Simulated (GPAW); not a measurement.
# Near-edge structure at the C K edge of C on a Si site in YSi2, part 2 of 2

Aim: near-edge spectra at the defect, next to it and farther off in C on a Si site in YSi2.

GPAW 26.7.0; X-ray absorption from dipole matrix elements to empty bands, plane-wave PAW PBE.

So far. Step 7 (Spectrum with XCH, Si atom 14): Main maxima below 24 eV (height): 2.1 eV (1.14), 4.1 eV (1.42), 6.0 eV (1.49), 7.9 eV (1.40), 9.8 eV (1.32) and 22.9 eV (0.89).  Step 7 (Spectrum with XCH, Si atom 14): The total-energy difference is 1851.39 eV. One term is added: -14.97 eV, since the hole is spin-paired here and a spin-polarised one costs that much less in the free atom (computed apart). The photon energy is then 1836.42 eV. The tabulated edge of the element is 1839 eV.

## (8) Spectrum with XCH, Si atom 12

The absorber has 3 Si at 2.22 Å (trigonal planar; 5.6 Å from the defect atom).

The input, xas.py:

```python
import numpy as np
from ase import Atoms
from ase.parallel import parprint, paropen
from gpaw import GPAW, PW, FermiDirac, Mixer, MixerDif, setup_paths
from gpaw.test import gen
setup_paths.insert(0, '.')
gen('Si', name='fch1s', xcname='PBE', corehole=(1, 0, 1), write_xml=True)
from gpaw.mpi import world
world.barrier()

atoms = Atoms('Y6CSi11',
    cell=[[5.775, -3.3341978, 0],
     [-5.775, -3.3341978, 0],
     [0, 0, -8.28]],
    scaled_positions=[[0.0000267, 0.0057276, 0.0016062],
     [0.6603068, 0.3258974, 0.0017265],
     [0.0001719, 0.0047744, 0.4987894],
     [0.3401212, 0.66574, 0.0018016],
     [0.6602891, 0.3258435, 0.49851],
     [0.3407235, 0.6658016, 0.498532],
     [0.9994842, 0.666964, 0.7499314],
     [0.6679795, 0.9996652, 0.7499681],
     [0.0001617, 0.665798, 0.2500445],
     [0.3329594, 0.3322425, 0.7500458],
     [0.6669435, 0.9992047, 0.2501696],
     [0.3333734, 0.3322461, 0.2500171],
     [0.7053476, 0.6652302, 0.7504897],
     [0.2949233, 0.9595859, 0.7504238],
     [0.666145, 0.6657109, 0.2501914],
     [0.0008659, 0.3737029, 0.7498592],
     [0.3340863, 0.9997397, 0.2500876],
     [0.0000957, 0.3318963, 0.2504415]],
    pbc=True)
atoms.calc = calc = GPAW(legacy_gpaw=True, mode=PW(400, force_complex_dtype=True), xc='PBE', setups={11: 'fch1s'},
    kpts={'size': (3, 3, 2), 'gamma': True}, occupations=FermiDirac(0.1),
    charge=-1, mixer=Mixer(0.1, 5, 50), maxiter=150,
    convergence={'density': 0.0001, 'eigenstates': 1e-6}, txt='scf.txt')
energy = atoms.get_potential_energy() + calc.get_reference_energy()
ef = calc.get_fermi_level()
out = dict(energy=energy, fermi=ef, forces=atoms.get_forces().tolist())
parprint(f'all-electron energy {energy:.4f} eV, Fermi level {ef:.4f} eV')
ev = np.array([[calc.get_eigenvalues(k, s) for k in range(len(calc.get_ibz_k_points()))] for s in range(calc.get_number_of_spins())])
out['homo'], out['lumo'], out['counts'] = ev[ev < ef].max(), ev[ev > ef].min(), sorted(set((ev < ef).sum((0, 2)).tolist()))
out['filled'] = (ev[:, 0] < ef).sum(1).tolist()

from ase.units import Ha
from gpaw.xas import dipole_matrix_elements
nb = int(calc.get_number_of_electrons() / 2) + 180
top, nb = nb, nb + 8 + nb // 12
nscf = calc.fixed_density(kpts={'size': (3, 3, 2), 'gamma': True}, nbands=nb,
    convergence={'bands': top, 'eigenstates': 5e-3}, maxiter=60, txt='nscf.txt')
cell = atoms.cell.array
ops = [cell.T @ U.T @ np.linalg.inv(cell.T) for U in nscf.wfs.kd.symmetry.op_scc]
E = np.arange(-6, 28, 0.1)
fwhm = np.interp(E, [4, 25], [0.9, 3.5])
Y, X, zero, highest = 0, 0, 1e9, 1e9
for spin in range(nscf.get_number_of_spins()):
    wfs = nscf.wfs
    mine = wfs.bd.get_slice()  # this rank's bands
    A = dipole_matrix_elements(wfs.setups[11])
    eps = np.zeros((wfs.kd.nibzkpts, nb))
    d = np.zeros((3, A.shape[1], wfs.kd.nibzkpts, nb), complex)
    for kpt in wfs.kpt_u:
        if kpt.s == spin and 11 in kpt.P_ani:
            eps[kpt.k, mine] = kpt.eps_n * Ha
            d[:, :, kpt.k, mine] = (kpt.weight * wfs.nspins / 2) ** 0.5 * np.inner(A, kpt.P_ani[11])
    world.sum(eps)
    world.sum(d)
    T = np.einsum('amkn,bmkn->abkn', d, d.conj()).real
    T = sum(np.einsum('ai,ijkn,bj->abkn', R, T, R) for R in ops) / len(ops)
    empty = eps > ef
    zero, highest = min(zero, eps[empty].min()), min(highest, eps[:, top - 1].min())
    lines = [(eps, T, empty)] if spin == 0 else lines + [(eps, T, empty)]
for eps, T, empty in lines:
    f = np.einsum('aakn->akn', T).reshape(3, -1)
    x = eps.ravel() - zero
    w = np.interp(x, E, fwhm) / 2.35482
    g = np.exp(-0.5 * ((E[:, None] - x) / w) ** 2) / (w * (2 * np.pi) ** 0.5)
    Y = Y + (f * empty.ravel()) @ g.T
    X = X + (f * ~empty.ravel()) @ g.T
out.update(E=E.round(2).tolist(), xas=Y.tolist(), xes=X.tolist(), zero=zero, valid=highest - zero, nk=len(eps), nb=nb)
for i in range(0, len(E), 10):
    parprint(f'{E[i]:7.2f}', *(f'{v:10.3e}' for v in Y[:, i]))
import json
with paropen('out.json', 'w') as f:
    json.dump(out, f)
```

Run with:

```
OMP_NUM_THREADS=1 mpirun -n 4 gpaw python xas.py
```

Wall time 2.5 min (4 MPI ranks of Arm Neoverse V1, shared host); peak memory 0.4 GiB.

The Si K spectrum, Si atom 12, excited-electron core hole (neutral cell) (energy from the lowest empty level; intensity scaled to a mean of 1 over the first 20 eV):

```csv
E (eV),isotropic,ε ∥ x,ε ∥ z
-2.0,0.00,0.00,0.00
-1.5,0.00,0.00,0.00
-1.0,0.00,0.00,0.00
-0.5,0.06,0.08,0.01
0.0,0.36,0.46,0.17
0.5,0.71,0.75,0.63
1.0,0.65,0.69,0.59
1.5,0.81,0.88,0.65
2.0,1.37,1.61,0.88
2.5,1.38,1.74,0.67
3.0,0.87,1.02,0.56
3.5,0.86,0.78,1.01
4.0,1.19,0.93,1.72
4.5,1.34,1.00,2.02
5.0,1.41,1.14,1.93
5.5,1.62,1.35,2.15
6.0,1.56,1.34,2.00
6.5,1.30,1.28,1.34
7.0,1.27,1.31,1.20
7.5,1.27,1.22,1.38
8.0,1.19,1.09,1.41
8.5,1.07,0.91,1.39
9.0,0.93,0.80,1.19
9.5,0.93,0.92,0.94
10.0,1.12,1.25,0.87
10.5,1.28,1.48,0.87
11.0,1.23,1.45,0.78
11.5,1.05,1.29,0.58
12.0,0.91,1.15,0.43
12.5,0.86,1.09,0.42
13.0,0.86,1.03,0.51
13.5,0.84,0.94,0.65
14.0,0.82,0.84,0.77
14.5,0.81,0.82,0.80
15.0,0.85,0.88,0.77
15.5,0.88,0.96,0.71
16.0,0.87,0.97,0.67
16.5,0.81,0.89,0.65
17.0,0.74,0.78,0.66
17.5,0.70,0.71,0.68
18.0,0.70,0.69,0.71
18.5,0.72,0.71,0.74
19.0,0.75,0.73,0.79
19.5,0.78,0.75,0.84
20.0,0.80,0.75,0.89
20.5,0.82,0.77,0.92
21.0,0.85,0.81,0.94
21.5,0.91,0.88,0.97
22.0,0.98,0.97,1.00
22.5,1.07,1.08,1.05
23.0,1.17,1.21,1.09
23.5,1.25,1.33,1.10
24.0,1.31,1.42,1.09
24.5,1.33,1.47,1.05
25.0,1.31,1.47,0.99
25.5,1.25,1.42,0.93
```

Main maxima below 24 eV (height): 0.6 eV (0.73), 2.3 eV (1.49), 5.7 eV (1.65), 10.6 eV (1.29) and 15.7 eV (0.88). 

The total-energy difference is 1851.21 eV. With the free-atom term of -14.97 eV for this edge, the photon energy is 1836.24 eV.

## (9) Site by site

```csv
atom,surroundings,onset shift (eV),energy of the highest intensity below 16 eV
14,1 C at 1.96 Å and 2 Si at 2.37 Å (distorted trigonal planar; 2.0 Å from the defect atom),+0.00,6.0
12,3 Si at 2.22 Å (trigonal planar; 5.6 Å from the defect atom),-0.18,5.7
```

On one energy scale, from the first site's zero:

```csv
E (eV),atom 14,atom 12
-2.0,0.00,0.00
-1.0,0.00,0.01
0.0,0.40,0.52
1.0,0.84,0.64
2.0,1.13,1.48
3.0,0.90,0.79
4.0,1.41,1.28
5.0,1.12,1.48
6.0,1.49,1.46
7.0,1.30,1.28
8.0,1.39,1.16
9.0,1.25,0.90
10.0,1.31,1.20
11.0,0.98,1.17
12.0,0.68,0.89
13.0,0.65,0.85
14.0,0.75,0.81
15.0,0.82,0.86
16.0,0.80,0.85
17.0,0.76,0.72
18.0,0.78,0.70
19.0,0.83,0.76
20.0,0.87,0.81
21.0,0.88,0.87
22.0,0.89,1.01
23.0,0.89,1.20
24.0,0.87,1.32
25.0,0.80,1.29
```

## (10) What came out

```
absorber and edge                               : C K, atom 7 of the ground-state input (counted from 1)
surroundings                                    : 3 Si at 1.96 Å (trigonal planar; the defect atom itself)
highest intensity below 16 eV                   : 1.7 eV above the zero, height 2.42
photon energy of the zero, with the added terms : 283.1 eV (raw 289.8 eV; uncertain by a few eV)
```

The C K edge of atom 7, with 3 Si at 1.96 Å (trigonal planar; the defect atom itself), has its highest intensity of the first 16 eV at 1.7 eV above the zero, near 285 eV in photon energy (uncertain by a few eV), 2.4 times the mean level of the first 20 eV (Gaussian full width 0.9 eV up to 4 eV, rising linearly to 3.5 eV at 25 eV). The Si K spectra of the 2 sites differ in shape by up to 17 % r.m.s. after the best shift, and their zeros spread over 0.18 eV. At the C K edge of atom 7 polarisation matters most near 3.5 eV, where the curves differ by 2.2 on this scale. In so small a cell the defects form an ordered array, and no site is far from one. The mesh is coarse (0.38 Å⁻¹ between points), so small maxima may be mesh ripples.

[Logs are printed without paths, hosts, clocks, repeated set-up lines and the standing remarks that a program may print on its own settings, such as how far it seeks lower states.]

[Hosts, paths, dates, database ids (printed as entryN), source tags and the programs' standing remarks are cut or masked in the printed files.]

[Lists of maxima count a maximum above −3 eV only where it reaches 4 % of the highest in the window and stands out from its surroundings by 2 % of it (1.5 % where it reaches 55 %); shoulders and weaker maxima are passed over, and of the rest the first, up to two pre-edge ones and the few strongest are named.]
